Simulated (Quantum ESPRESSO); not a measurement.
# Angle-resolved view of bilayer T-SnS2, part 3 of 12

Aim: the bands that angle-resolved photoemission would see on bilayer T-SnS2, and the vacuum level.

Quantum ESPRESSO 7.5; DFT, PBEsol, plane waves, ultrasoft GBRV pseudopotentials, scalar-relativistic (the session's first sound run).

So far, gap on the k-mesh (eV): step 2 (the crystal that the slab is cut from) 1.33.

## Step 4: Self-consistent run

The self-consistent run comes first.

The input, scf.in:

```
&control
  calculation = 'scf'
  prefix = 'pes'
  outdir = './tmp'
  pseudo_dir = './pp'
  tprnfor = .true.
/
&system
  ibrav = 0
  nat = 6
  ntyp = 2
  ecutwfc = 40.0
  ecutrho = 200.0
  occupations = 'smearing'
  nbnd = 34
  smearing = 'fd'
  degauss = 0.00147
/
&electrons
  conv_thr = 6e-09
  mixing_beta = 0.3
  electron_maxstep = 120
  mixing_mode = 'local-TF'
/
ATOMIC_SPECIES
S 32.0600 s_pbesol_v1.4.uspp.F.UPF
Sn 118.7100 sn_pbesol_v1.4.uspp.F.UPF
CELL_PARAMETERS angstrom
 3.624150320 0.000000000 0.000000000
 -1.812075160 3.138606250 0.000000000
 0.000000000 0.000000000 24.091538590
ATOMIC_POSITIONS crystal
S 0.333333330 0.666666670 0.677951530
Sn 0.666666670 0.333333330 0.616706850
S 0.000000000 0.000000000 0.555342440
S 0.666666670 0.333333330 0.444632440
Sn 0.333333330 0.666666670 0.383360250
S 0.000000000 0.000000000 0.322020940
K_POINTS automatic
12 12 1 0 0 0
```

Command:

```bash
OMP_NUM_THREADS=1 mpirun -n 8 pw.x -nk 8 -in scf.in > scf.out
```

The log of the run:

```text
[banner, memory and clock lines left out]
Program PWSCF v.7.5 starts

          URL

     Message from routine setup:
     using ibrav=0 with symmetry is DISCOURAGED, use correct ibrav instead

     G-vector sticks info

     bravais-lattice index     =            0
     lattice parameter (alat)  =       6.8487  a.u.
     unit-cell volume          =    1849.2864 (a.u.)^3
     number of atoms/cell      =            6
     number of atomic types    =            2
     number of electrons       =        52.00
     number of Kohn-Sham states=           34
     kinetic-energy cutoff     =      40.0000  Ry
     charge density cutoff     =     200.0000  Ry
     scf convergence threshold =      6.0E-09
     mixing beta               =       0.3000
     number of iterations used =            8  local-TF  mixing
     Exchange-correlation= SLA  PW   PSX  PSC
                           (   1   4  10   8   0   0   0)

     celldm(1)=   6.848652  celldm(2)=   0.000000  celldm(3)=   0.000000
     celldm(4)=   0.000000  celldm(5)=   0.000000  celldm(6)=   0.000000

     crystal axes: (cart. coord. in units of alat)
               a(1) = (   1.000000   0.000000   0.000000 )
               a(2) = (  -0.500000   0.866025   0.000000 )
               a(3) = (   0.000000   0.000000   6.647500 )

     reciprocal axes: (cart. coord. in units 2 pi/alat)
               b(1) = (  1.000000  0.577350 -0.000000 )
               b(2) = (  0.000000  1.154701  0.000000 )
               b(3) = (  0.000000 -0.000000  0.150432 )

     PseudoPot. # 1 for S  read from file:
     ./pp/s_pbesol_v1.4.uspp.F.UPF
     Pseudo is Ultrasoft + core correction, Zval =  6.0
     Generated by new atomic code, or converted to UPF format
     Using radial grid of  907 points,  6 beta functions with:
                l(1) =   0
                l(2) =   0
                l(3) =   1
                l(4) =   1
                l(5) =   2
                l(6) =   2
     Q(r) pseudized with  8 coefficients,  rinner =    1.300   1.300   1.300
                                                       1.300   1.300

     PseudoPot. # 2 for Sn read from file:
     ./pp/sn_pbesol_v1.4.uspp.F.UPF
     Pseudo is Ultrasoft + core correction, Zval = 14.0
     Generated by new atomic code, or converted to UPF format
     Using radial grid of  891 points,  6 beta functions with:
                l(1) =   0
                l(2) =   0
                l(3) =   1
                l(4) =   1
                l(5) =   2
                l(6) =   2
     Q(r) pseudized with  8 coefficients,  rinner =    1.350   1.350   1.350
                                                       1.350   1.350

     atomic species   valence    mass     pseudopotential
     S                 6.00    32.06000     S ( 1.00)
     Sn               14.00   118.71000     Sn( 1.00)

      6 Sym. Ops. (no inversion) found

   Cartesian axes

     site n.     atom                  positions (alat units)
         1        S      tau(   1) = (  -0.0000000   0.5773503   4.5066827  )
         2        Sn     tau(   2) = (   0.5000000   0.2886751   4.0995587  )
         3        S      tau(   3) = (   0.0000000   0.0000000   3.6916388  )
         4        S      tau(   4) = (   0.5000000   0.2886751   2.9556941  )
         5        Sn     tau(   5) = (  -0.0000000   0.5773503   2.5483872  )
         6        S      tau(   6) = (   0.0000000   0.0000000   2.1406341  )

     number of k points=    19  Fermi-Dirac smearing, width (Ry)=  0.0015
                       cart. coord. in units 2pi/alat
        k(    1) = (   0.0000000   0.0000000   0.0000000), wk =   0.0138889
        k(    2) = (   0.0000000   0.0962250   0.0000000), wk =   0.0833333
        k(    3) = (   0.0000000   0.1924501   0.0000000), wk =   0.0833333
        k(    4) = (   0.0000000   0.2886751   0.0000000), wk =   0.0833333
        k(    5) = (   0.0000000   0.3849002   0.0000000), wk =   0.0833333
        k(    6) = (   0.0000000   0.4811252   0.0000000), wk =   0.0833333
        k(    7) = (   0.0000000  -0.5773503   0.0000000), wk =   0.0416667
        k(    8) = (   0.0833333   0.1443376   0.0000000), wk =   0.0833333
        k(    9) = (   0.0833333   0.2405626   0.0000000), wk =   0.1666667
        k(   10) = (   0.0833333   0.3367877   0.0000000), wk =   0.1666667
        k(   11) = (   0.0833333   0.4330127   0.0000000), wk =   0.1666667
        k(   12) = (   0.0833333   0.5292377   0.0000000), wk =   0.1666667
        k(   13) = (   0.1666667   0.2886751   0.0000000), wk =   0.0833333
        k(   14) = (   0.1666667   0.3849002   0.0000000), wk =   0.1666667
        k(   15) = (   0.1666667   0.4811252   0.0000000), wk =   0.1666667
        k(   16) = (   0.1666667   0.5773503   0.0000000), wk =   0.0833333
        k(   17) = (   0.2500000   0.4330127   0.0000000), wk =   0.0833333
        k(   18) = (   0.2500000   0.5292377   0.0000000), wk =   0.1666667
        k(   19) = (   0.3333333   0.5773503   0.0000000), wk =   0.0277778

     Dense  grid:    88501 G-vectors     FFT dimensions: (  32,  32, 216)

     Smooth grid:    63321 G-vectors     FFT dimensions: (  27,  27, 192)

     Initial potential from superposition of free atoms

     starting charge      49.9998, renormalised to      52.0000

     negative rho (up, down):  2.017E-04 0.000E+00
     Starting wfcs are   34 randomized atomic wfcs

     per-process dynamical memory:    93.0 Mb

     Self-consistent Calculation

     iteration #  1     ecut=    40.00 Ry     beta= 0.30
     Davidson diagonalization with overlap
     ethr =  1.00E-02,  avg # of iterations =  3.5

     negative rho (up, down):  5.816E-05 0.000E+00

     total energy              =    -414.27554832 Ry
     estimated scf accuracy    <       1.01169155 Ry

     iteration #  2     ecut=    40.00 Ry     beta= 0.30
     Davidson diagonalization with overlap
     ethr =  1.95E-03,  avg # of iterations =  1.4

     negative rho (up, down):  2.389E-04 0.000E+00

     total energy              =    -413.88246315 Ry
     estimated scf accuracy    <       0.66522947 Ry

     iteration #  3     ecut=    40.00 Ry     beta= 0.30
     Davidson diagonalization with overlap
     ethr =  1.28E-03,  avg # of iterations =  2.0

     negative rho (up, down):  3.172E-04 0.000E+00

     total energy              =    -414.04288155 Ry
     estimated scf accuracy    <       0.01996688 Ry

     iteration #  4     ecut=    40.00 Ry     beta= 0.30
     Davidson diagonalization with overlap
     ethr =  3.84E-05,  avg # of iterations =  9.5

     negative rho (up, down):  2.474E-03 0.000E+00

[...]
ethr =  4.14E-08,  avg # of iterations =  2.6

     negative rho (up, down):  3.197E-04 0.000E+00

     total energy              =    -414.04124009 Ry
     estimated scf accuracy    <       0.00000581 Ry

     iteration # 12     ecut=    40.00 Ry     beta= 0.30
     Davidson diagonalization with overlap
     ethr =  1.12E-08,  avg # of iterations =  3.8

     negative rho (up, down):  1.755E-04 0.000E+00

     total energy              =    -414.04123999 Ry
     estimated scf accuracy    <       0.00000166 Ry

     iteration # 13     ecut=    40.00 Ry     beta= 0.30
     Davidson diagonalization with overlap
     ethr =  3.19E-09,  avg # of iterations =  2.9

     negative rho (up, down):  4.093E-05 0.000E+00

     total energy              =    -414.04123981 Ry
     estimated scf accuracy    <       0.00000050 Ry

     iteration # 14     ecut=    40.00 Ry     beta= 0.30
     Davidson diagonalization with overlap
     ethr =  9.63E-10,  avg # of iterations =  1.9

     negative rho (up, down):  2.154E-05 0.000E+00

     total energy              =    -414.04123975 Ry
     estimated scf accuracy    <       0.00000042 Ry

     iteration # 15     ecut=    40.00 Ry     beta= 0.30
     Davidson diagonalization with overlap
     ethr =  8.07E-10,  avg # of iterations =  1.7

     negative rho (up, down):  1.968E-05 0.000E+00

     total energy              =    -414.04123967 Ry
     estimated scf accuracy    <       0.00000041 Ry

     iteration # 16     ecut=    40.00 Ry     beta= 0.30
     Davidson diagonalization with overlap
     ethr =  7.96E-10,  avg # of iterations =  2.0

     negative rho (up, down):  1.304E-05 0.000E+00

     total energy              =    -414.04123965 Ry
     estimated scf accuracy    <       0.00000015 Ry

     iteration # 17     ecut=    40.00 Ry     beta= 0.30
     Davidson diagonalization with overlap
     ethr =  2.93E-10,  avg # of iterations =  1.1

     negative rho (up, down):  3.808E-05 0.000E+00

     total energy              =    -414.04123973 Ry
     estimated scf accuracy    <       0.00000010 Ry

     iteration # 18     ecut=    40.00 Ry     beta= 0.30
     Davidson diagonalization with overlap
     ethr =  1.84E-10,  avg # of iterations =  2.2

     negative rho (up, down):  4.352E-05 0.000E+00

     total energy              =    -414.04123991 Ry
     estimated scf accuracy    <       0.00000011 Ry

     iteration # 19     ecut=    40.00 Ry     beta= 0.30
     Davidson diagonalization with overlap
     ethr =  1.84E-10,  avg # of iterations =  2.0

     negative rho (up, down):  4.352E-05 0.000E+00

     total energy              =    -414.04123992 Ry
     estimated scf accuracy    <       0.00000001 Ry

     iteration # 20     ecut=    40.00 Ry     beta= 0.30
     Davidson diagonalization with overlap
     ethr =  1.94E-11,  avg # of iterations =  2.0

     negative rho (up, down):  5.197E-05 0.000E+00

     End of self-consistent calculation

          k = 0.0000 0.0000 0.0000 (  7843 PWs)   bands (ev):

   -21.0096 -21.0096 -20.9746 -20.9746 -20.9611 -20.9321 -20.9321 -20.9253
   -20.8963 -20.8963 -14.0298 -13.8696 -12.2589 -11.9475  -5.7336  -4.9587
    -1.7616  -0.8365  -0.8365  -0.7086  -0.7086  -0.5805  -0.4140  -0.4140
    -0.2991  -0.2991   2.0610   2.8298   3.4651   3.5834   5.1107   5.1107
     5.2181   5.2181

          k = 0.0000 0.0962 0.0000 (  7828 PWs)   bands (ev):

   -21.0142 -21.0048 -20.9792 -20.9698 -20.9576 -20.9355 -20.9319 -20.9218
   -20.8997 -20.8962 -13.9494 -13.7897 -12.1951 -11.8884  -5.7125  -5.0049
    -1.8184  -1.4135  -1.2778  -1.0745  -0.9409  -0.8082  -0.6253  -0.4039
    -0.3606  -0.2214   2.4533   2.9274   3.8796   4.0040   5.0444   5.1371
     5.2862   5.4041

          k = 0.0000 0.1925 0.0000 (  7874 PWs)   bands (ev):

   -21.0283 -20.9932 -20.9931 -20.9580 -20.9501 -20.9410 -20.9303 -20.9143
   -20.9053 -20.8947 -13.7116 -13.5537 -12.0162 -11.7256  -5.6924  -5.2026
    -2.6696  -2.3941  -1.6550  -1.5204  -1.4759  -1.3763  -1.2372  -0.3754
    -0.3508  -0.1872   2.7048   2.8363   4.3750   4.5491   5.4482   5.5628
     5.6953   5.8406

          k = 0.0000 0.2887 0.0000 (  7896 PWs)   bands (ev):

   -21.0496 -21.0145 -20.9808 -20.9573 -20.9455 -20.9291 -20.9242 -20.9216
   -20.8933 -20.8888 -13.3303 -13.1767 -11.7637 -11.5060  -5.8451  -5.6671
    -3.6714  -3.3452  -2.3102  -1.9808  -1.9749  -1.8251  -1.2359  -0.4752
    -0.3885  -0.2398   2.1925   2.4710   4.5748   4.8295   5.9509   6.0321
     6.1118   6.2831

          k = 0.0000 0.3849 0.0000 (  7922 PWs)   bands (ev):

[...]
6.1239   6.5226

          k = 0.0000 0.4811 0.0000 (  7920 PWs)   bands (ev):

[...]
6.0858   6.3395

          k = 0.0000-0.5774 0.0000 (  7950 PWs)   bands (ev):

[...]
6.0595   6.1254

          k = 0.0833 0.1443 0.0000 (  7853 PWs)   bands (ev):

[...]
5.6774   5.7756

          k = 0.0833 0.2406 0.0000 (  7880 PWs)   bands (ev):

[...]
6.0141   6.1936

          k = 0.0833 0.3368 0.0000 (  7895 PWs)   bands (ev):

[...]
6.1871   6.4099

          k = 0.0833 0.4330 0.0000 (  7925 PWs)   bands (ev):

[...]
6.2273   6.4061

          k = 0.0833 0.5292 0.0000 (  7919 PWs)   bands (ev):

[...]
6.1959   6.3274

          k = 0.1667 0.2887 0.0000 (  7893 PWs)   bands (ev):

[...]
6.1109   6.4452

          k = 0.1667 0.3849 0.0000 (  7918 PWs)   bands (ev):

[...]
6.4423   6.5448

          k = 0.1667 0.4811 0.0000 (  7913 PWs)   bands (ev):

[...]
6.2565   6.5765

          k = 0.1667 0.5774 0.0000 (  7915 PWs)   bands (ev):

[...]
6.1333   6.5907

          k = 0.2500 0.4330 0.0000 (  7911 PWs)   bands (ev):

[...]
6.7205   6.8494

          k = 0.2500 0.5292 0.0000 (  7918 PWs)   bands (ev):

   -21.0553 -21.0199 -21.0108 -20.9753 -20.9485 -20.9222 -20.9131 -20.9014
   -20.8870 -20.8656 -11.7507 -11.6738 -11.3201 -11.2681  -7.2737  -7.2220
    -4.4645  -4.2540  -3.9151  -3.7710  -3.2801  -3.0303  -1.5558  -1.0998
    -0.8647  -0.5939   2.3343   2.4459   5.3052   5.6341   5.9076   6.2963
     6.9306   7.0830

          k = 0.3333 0.5774 0.0000 (  7905 PWs)   bands (ev):

   -21.0337 -21.0336 -20.9985 -20.9979 -20.9333 -20.9332 -20.9044 -20.8981
   -20.8980 -20.8686 -11.4773 -11.4507 -11.4189 -11.3840  -7.3719  -7.3351
    -4.2508  -4.1131  -4.0817  -3.8303  -3.5550  -3.5507  -1.4014  -1.0595
    -1.0427  -0.6220   2.3751   2.4690   5.4131   5.7006   5.7846   6.3665
     7.3540   7.4189

     the Fermi energy is     0.3903 ev

!    total energy              =    -414.04123989 Ry
     estimated scf accuracy    <          3.8E-09 Ry
     smearing contrib. (-TS)   =      -0.00000000 Ry
     internal energy E=F+TS    =    -414.04123989 Ry

     The total energy is F=E-TS. E is the sum of the following terms:
     one-electron contribution =   -2181.89609875 Ry
     hartree contribution      =    1108.32987251 Ry
     xc contribution           =    -118.74473208 Ry
     ewald contribution        =     778.26971843 Ry

     convergence has been achieved in  20 iterations

     negative rho (up, down):  5.197E-05 0.000E+00

     Forces acting on atoms (cartesian axes, Ry/au):

     atom    1 type  1   force =     0.00000000    0.00000000    0.00243967
     atom    2 type  2   force =     0.00000000   -0.00000000    0.00254590
     atom    3 type  1   force =     0.00000000    0.00000000    0.00077274
     atom    4 type  1   force =     0.00000000    0.00000000   -0.00063570
     atom    5 type  2   force =     0.00000000    0.00000000   -0.00265839
     atom    6 type  1   force =     0.00000000    0.00000000   -0.00246422

     Total force =     0.005155     Total SCF correction =     0.000258

     XML data file, charge density, pseudopotentials, collected wavefunctions

                                        0.00s GPU  (     215 calls)
```

Run time: 35 s. Hardware: 8 MPI ranks of Arm Neoverse V2, shared host.

Numbers from this step:

| Item | Value |
| --- | --- |
| free energy | -5633.3181 eV |
| Fermi energy | 0.3903 eV |
| gap on the k-mesh | 1.354 eV |

## Step 5: Planar potential and vacuum level

pp.x writes the bare plus Hartree potential and average.x takes its planar mean, whose flat part in the vacuum is the vacuum level.

The input, pp.in:

```
&inputpp
  prefix = 'pes'
  outdir = './tmp'
  filplot = 'v.dat'
  plot_num = 11
/
```

The input, average.in:

```
1
v.dat
1.0
400
3
3.779
```

Command:

```bash
OMP_NUM_THREADS=1 pp.x -in pp.in > pp.out
OMP_NUM_THREADS=1 average.x < average.in > average.out
```

The log of the run:

```text
[banner, memory and clock lines left out]
Program POST-PROC v.7.5 starts

          URL

     ./tmp/pes.save/

     IMPORTANT: XC functional enforced from input :
     Exchange-correlation= PBESOL
                           (   1   4  10   8   0   0   0)
     Any further DFT definition will be discarded
     Please, verify this is what you really want

     G-vector sticks info

     negative rho (up, down):  5.197E-05 0.000E+00

     Calling punch_plot, plot_num =  11
     Writing data to file  v.dat
     Message from routine chdens:
     namelist plot not found or invalid, exiting
```

Wall time 2 s (1 MPI rank).

This step gave:

```
ionisation potential, upper face                                    : 6.654 eV
upper vacuum level less the lowest empty level (Kohn–Sham affinity) : 5.300 eV
ionisation potential, lower face                                    : 6.654 eV
```

The planar mean, electrostatic potential oscillates, so the rows of the table below give means over windows of 1.84 Å about each position, cut where the curve ends. Its maxima inside the range that stand out by 2 % of the span (Å: eV): 8.4: -4.76, 10.1: -4.83, 12.0: 5.48, 14.0: -4.83, 15.7: -4.82. Its minima: 7.8: -9.02, 9.2: -12.5, 10.7: -9.07, 13.4: -9.10, 14.9: -12.5, 16.3: -9.06.

From the valence-band maximum. Table of planar mean, electrostatic potential by z; means over each step:

```tsv
z (Å)	planar mean, electrostatic potential (eV)
0.92	6.66
2.76	6.66
4.60	6.66
6.44	4.73
8.28	-7.72
10.12	-8.07
11.96	2.88
13.80	-7.24
15.64	-8.45
17.48	3.60
19.32	6.63
21.16	6.65
23.00	6.65
```

The two faces' values are one reading in the middle of a slightly sloping vacuum; the faces differ by about 0.06 eV.

[end of part 3 of 12]

[Logs are printed without paths, hosts, clocks, repeated set-up lines and the standing remarks that a program may print on its own settings, such as how far it seeks lower states.]

[Hosts, paths, dates, database ids (printed as entryN), source tags and the programs' standing remarks are cut or masked in the printed files.]

[Maps of the electrostatic potential energy from the unnamed code leave out the sawtooth potential of an applied field or a dipole correction, so their vacuum need not be flat; work functions include it.]
